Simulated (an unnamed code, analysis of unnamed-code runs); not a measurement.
# Migration in SrAl2S4 (Cccm): V_S hop (3.4 Å), charge +2, part 5 of 5

Aim: the barrier of one jump in SrAl2S4 (Cccm) at charge +2: V_S hop (3.4 Å). The model is a cell of 56 host atoms with 1 S taken out; S is the atom that moves.

unnamed code; plane-wave PAW DFT, PBEsol; nudged elastic band between two relaxed defect structures at fixed charge in a uniform background.

So far, barrier forward (eV): step 4 (nudged elastic band, charge +2, PBEsol) 1.68; step 6 (barrier from single points, PBEsol, denser k-mesh) 1.67.

## Step 10: Single point at the top of the path, PBEsol

A single point at the top of the band gives the levels near the gap and the populations there.

This step: plane-wave PAW DFT, PBEsol; single point of a defect supercell on a structure of the PBEsol path.

File qp2.top.probe/input.yaml:

```yaml
crystal:
  lattice:
    - [0.0, 10.36681709, 10.41477452]
    - [5.91708563, 0.0, 10.41477452]
    - [5.91708563, 10.36681709, 0.0]
  atoms:
    - { symbol: Sr, position: [0.37693313, 0.87491591, 0.12896807] }
    - { symbol: Sr, position: [0.36320723, 0.88407338, 0.62642596] }
[... 1 atom line left out ...]
    - { symbol: Sr, position: [0.88945639, 0.3669603, 0.62384809] }
[... 1 atom line left out ...]
    - { symbol: Sr, position: [0.1120794, 0.63286693, 0.87766662] }
[... 5 atom lines left out ...]
    - { symbol: Al, position: [0.66851054, 0.32733513, 0.58801091] }
[... 1 atom line left out ...]
    - { symbol: Al, position: [0.34470337, 0.6503929, 0.9194702] }
[... 10 atom lines left out ...]
    - { symbol: S, position: [0.31860051, 0.67707922, 0.10860232] }
    - { symbol: S, position: [0.30622353, 0.6898429, 0.59218417] }
[... 1 atom line left out ...]
    - { symbol: S, position: [0.84764443, 0.148956, 0.58992431] }
[... 1 atom line left out ...]
    - { symbol: S, position: [0.15571877, 0.83971005, 0.92781269] }
    - { symbol: S, position: [0.7023255, 0.2943815, 0.39307687] }
    - { symbol: S, position: [0.66846872, 0.32785902, 0.90771235] }
[... 15 atom lines left out ...]
    - { symbol: S, position: [0.46642994, 0.52971494, 0.71533985] }
[... 6 atom lines left out ...]
    - { symbol: S, position: [0.91180061, 0.91948717, 0.83492025] }
total_charge: 2
basis:
  ecutwfc: 420
  xc_grid: 2
hamiltonian:
  xc: pbesol
kpoints:
  mp_grid: { grid: [1, 1, 1], shift: [0.25, 0.25, 0.25] }
scf:
  occupations: { method: fixed }
  max_iter: 120
output:
  forces: true
  eigenvalues: true
  eigenstates: { localisation: true }
  populations: true
  write_density: true
  write_potential: true
  volumetric_format: npy
  elf: true
checkpoint:
  write: "../qp2.top.probe.run"
  compress: false
  write_wavefunctions: false
  write_every: 100000
```

Launch:

```console
$ dft run input.yaml --threads 4 --pin off --max-ram 7536MiB --backend cpu --events-out ev --progress --plain --runs-dir out
```

Numbers of over 12 decimals in the logs are rounded to 6 here.

Output:

```text
[...]
Crystal: 55 atoms, lattice volume = 1277.713 Å³
Basis set: ecut = 420 eV, 24919 PW (Γ), exchange–correlation on 200×162×160 points (8 copies of the dense FFT grid, shifted against one another)
Bands: 211, of which v1, the nominal top of the filled ones, is band 156 counted from 1 (155 counted from 0)
Symmetry: 1 space group operations
[...]
k-points: 1
[...]
SCF iter   1: F=—  HF=-63851.604786 eV  |F-HF|=—  |Δ(HF+E_count)|=         —  Δρ=3.89e-3  dr2=5.51e-1  ethr=1.77e-3  ⟨swp⟩=6.0  Hψ=792  notcnv=0  defer=53
[...]
SCF iter   9: F=-63851.400795 eV  HF=-63851.400795 eV  |F-HF|=7.85e-9  |Δ(HF+E_count)|=   3.68e-7  Δρ=9.43e-7  dr2=2.19e-8  ethr=3.21e-11  ⟨swp⟩=25.0  Hψ=2449  notcnv=0
SCF 1 converged in 9 iterations: F = -63851.400795 eV  dr2 = 2.19e-8
[...]
SCF converged after 9 iterations
Free energy (F): -63851.400795 eV
[...]
atom  26  S      0.00777076    -0.00456553     0.00007955
  [... 1 atom left out ...]
  atom  28  S      0.00297524    -0.00411799     0.00049998
  [... 1 atom left out ...]
  atom  30  S     -0.01814869    -0.00443193    -0.00059729
  atom  31  S     -0.00153132     0.00751705     0.00056154
  atom  32  S      0.00473627     0.00638098    -0.00012027
  [... 15 atoms left out ...]
  atom  48  S      0.00401708    -0.00587868     0.00103729
  [... 7 atoms left out ...]
  max |Σ_I F_I| component: 4.29e-5 eV/Å
--- Band table (eV) ---
[...]
--- Löwdin populations: 55 sites ---
  site symbol       q [e]
     0     Sr      8.3084
     1     Sr      8.2997
  [... 9 atoms left out ...]
    11     Al      2.4057
  [... 1 atom left out ...]
    13     Al      2.3899
  [... 10 atoms left out ...]
    24      S      6.4666
    25      S      6.5732
  [... 1 atom left out ...]
    27      S      6.4319
  [... 1 atom left out ...]
    29      S      6.4842
    30      S      6.5156
    31      S      6.5754
  [... 15 atoms left out ...]
    47      S      6.3584
  [... 7 atoms left out ...]
  spilling = 0.012379 (of n_electrons = 312.000000)
[key lines of the parts left out:]
Fermi energy:    4.299896 eV
```

Elapsed: 24 s, on 4 threads of Arm Neoverse V1, shared host; peak memory 1.8 GiB; 94 s of CPU time.

Numbers from this step:

```
free energy : -63851.4008 eV
```

States next to the filling edge at the first k-point, on the run's own zero (eigenstates.tsv). The participation number counts the atoms that a state is spread over, of 55; bands count from 0.

| spin | band | energy (eV) | occupation | participation | largest share on | share |
| --- | --- | --- | --- | --- | --- | --- |
| both | 150 | 3.932 | 2.00 | 25.3 | S27 | 0.09 |
| both | 151 | 3.946 | 2.00 | 32.4 | S47 | 0.06 |
| both | 152 | 4.084 | 2.00 | 30.8 | S29 | 0.06 |
| both | 153 | 4.243 | 2.00 | 28.1 | S26 | 0.07 |
| both | 154 | 4.280 | 2.00 | 22.0 | S26 | 0.13 |
| both | 155 | 4.300 | 2.00 | 20.1 | S26 | 0.13 |
| both | 156 | 7.344 | 0.00 | 8.3 | Al12 | 0.26 |
| both | 157 | 7.663 | 0.00 | 15.4 | Al12 | 0.14 |
| both | 158 | 7.913 | 0.00 | 17.2 | Al14 | 0.17 |
| both | 159 | 8.005 | 0.00 | 13.5 | Al14 | 0.17 |
| both | 160 | 8.377 | 0.00 | 41.4 | Al15 | 0.06 |

Under PBEsol at one point at (¼, ¼, ¼), the highest filled state is spread over 20 of 55 atoms, and the lowest empty one, 3.04 eV above it, is spread over 8 of 55 atoms.

Löwdin populations of the atoms near the centre, and their excess over far atoms of the same element, which can also hold differences between inequivalent host sites (the log counts sites from 0):

| atom | distance from the centre (Å) | electrons | excess |
| --- | --- | --- | --- |
| S48 | 0.71 | 6.358 | -0.197 |
| Al14 | 1.90 | 2.390 | -0.054 |
| Al12 | 1.98 | 2.406 | -0.039 |
| S32 | 3.38 | 6.575 | 0.020 |
| S30 | 3.52 | 6.484 | -0.072 |
| S28 | 3.60 | 6.432 | -0.124 |
| S26 | 3.65 | 6.573 | 0.017 |
| S25 | 3.66 | 6.467 | -0.089 |

Valence density in the ac plane at fractional y = 0.501, through the centre, with atoms of S within 0.45 Å of it. It is the smooth field of the valence electrons, not physical close to the nuclei.

Ten even steps from '0' (0.0 e/Å³) to '9' (1.1 e/Å³), each cell a mean:
```
00000000000000000000000000000000111100000
00000000000000000000000000000000123321000
00000111000000000000000000000000135653100
00000001110000011221000000000000125786311
11000000000000013554210000000000002455421
11221100000000013798741000000000000122221
12355320000000002597784100000000000000111
11368752100000000268898410000000110000000
00247875200000000013687420000000011100000
00013554210000000000123210000000001110000
00001122110000000000000000000000000011100
00000000000000000000000000000000000000000
00000000000111100000000000000000111100000
00001111000123321100000000000001234321000
00000122210135764210000000000000247763100
00000012221124787521000000000000135886310
10000000111001356532110000000000012455421
11221100000000122322112211000000000122221
12345321000000000111123444210000000000111
12368852100000000000113577631001110000000
01247985210000000000011368863100111000000
00013565310000000000000124553210011111000
00001122210000000000000001222100000011100
00000001100000000000000000000000000000110
```
Columns run along a (14.7 Å), rows up along c (11.9 Å). Atoms in or near the plane, at fractional coordinates: S at (0.47, 0.72).

Electrostatic potential energy in the ac plane at fractional y = 0.501, through the centre, with atoms of S within 0.45 Å of it. With pseudopotentials it is smooth inside the atoms' cores, unlike the true potential.

Ten even steps from '0' (-10 eV) to '9' (10 eV), each cell a mean:
```
99988888899999888899999999999999988888999
99988777788999887788999999999999876778889
99998765667899988778899999999999863246678
89998765556789988778899999999999984014567
78999886656788987434789999998889998644666
77888998777788986000158999988877889987777
77654689988888998300004899988776678999988
77630047999999999720000589998776556889998
87752004899999999985101478998876655788999
98877534799999999999866788999988766678999
99988888899999999999999889999998887788899
99988888999999999999999999999999988888899
99888778899999999999999999999999888888999
99987666788876677788999999999999765678889
99988654467873125667899999999999840036778
89998764346775101556789999999999973003567
78999986556788643566788999999889998534666
77888998777789987777778889998878899987777
77654689988889999987777656788776678999987
76630037999999999998666510268875567899998
87751002799999999998765541026876556789999
98876412689999999999877665346888766778999
99988877789999999999998888888899887788899
99998888999999999999999999999999998888899
```
Columns run along a (14.7 Å; values clipped at the 3rd and 97th percentile), rows up along c (11.9 Å). Atoms in or near the plane, at fractional coordinates: S at (0.47, 0.72).

ELF in the ac plane at fractional y = 0.501, through the centre, with atoms of S within 0.45 Å of it. It is the smooth field of the valence electrons, not physical close to the nuclei.

Ten even steps from '0' (0.01) to '9' (0.88), each cell a mean:
```
01221000111000011110001221000001355321111
00121000000000122210001232100014688864210
00011011100001356542100134310015799998521
10000002331002578886410012310003799999852
22321000221001589998852000100000368999863
34666520000000389987886310000000014677753
35789986200000048983378741000001100124432
24899999730000003898469874100002210000111
02689999862000100158999986200000221001000
01258999862000121002578876300000001012210
01113577641000012100012333100000000012320
01110122210011001110000000000023321012221
01221000001345532110000000000136776421111
00121011002688886410000000000147889864110
00010124311599999852000000000037899998521
10000014541279999974211000000014899999852
22221001332027998874233431000000378999863
34666520000002577764235676410000014677753
35788986200000023443246889872001000123432
25899999740000000112247999997202210000011
12699999973000111000136999999611221011000
01258999985100122100013689999730011113210
00113678875200122210001236777520000013321
01111135654100012110001111233200010012321
```
Columns run along a (14.7 Å), rows up along c (11.9 Å). Atoms in or near the plane, at fractional coordinates: S at (0.47, 0.72).

The distance between the highest filled and the lowest empty level goes from 3.35 eV at the start to 3.04 eV at the top.

## Step 11: Outcome

```json
{"barrier forward": "1.68 eV", "barrier backward": "1.68 eV", "end less start": "0.00 eV", "hop length": "4.03 Å", "band iterations, as the log counts them": "9", "barrier from single points, PBEsol, denser k-mesh": "1.67 eV"}
```

What this shows: The top of the band lies 1.68 eV above the start and 1.68 eV above the end, which are alike in energy and neighbours. With an assumed prefactor of 1e13 per second it gives one hop a second along this one path at about 650 K; whether such hops link up through the crystal wasn't checked. At the top S48 stands 2.10 Å from its nearest Al, 0.10 Å closer than at the start. The order of the top as a saddle was not checked for all atoms, so a bent path could be lower. No image-charge correction is applied; it largely cancels along a path if the charge stays localised alike. What this leaves open: one k-point off the zone centre stands for the whole zone.

[Logs are printed without paths, hosts, clocks, repeated set-up lines and the standing remarks that a program may print on its own settings, such as how far it seeks lower states.]

[Hosts, paths, dates, database ids (printed as entryN), source tags and the programs' standing remarks are cut or masked in the printed files.]
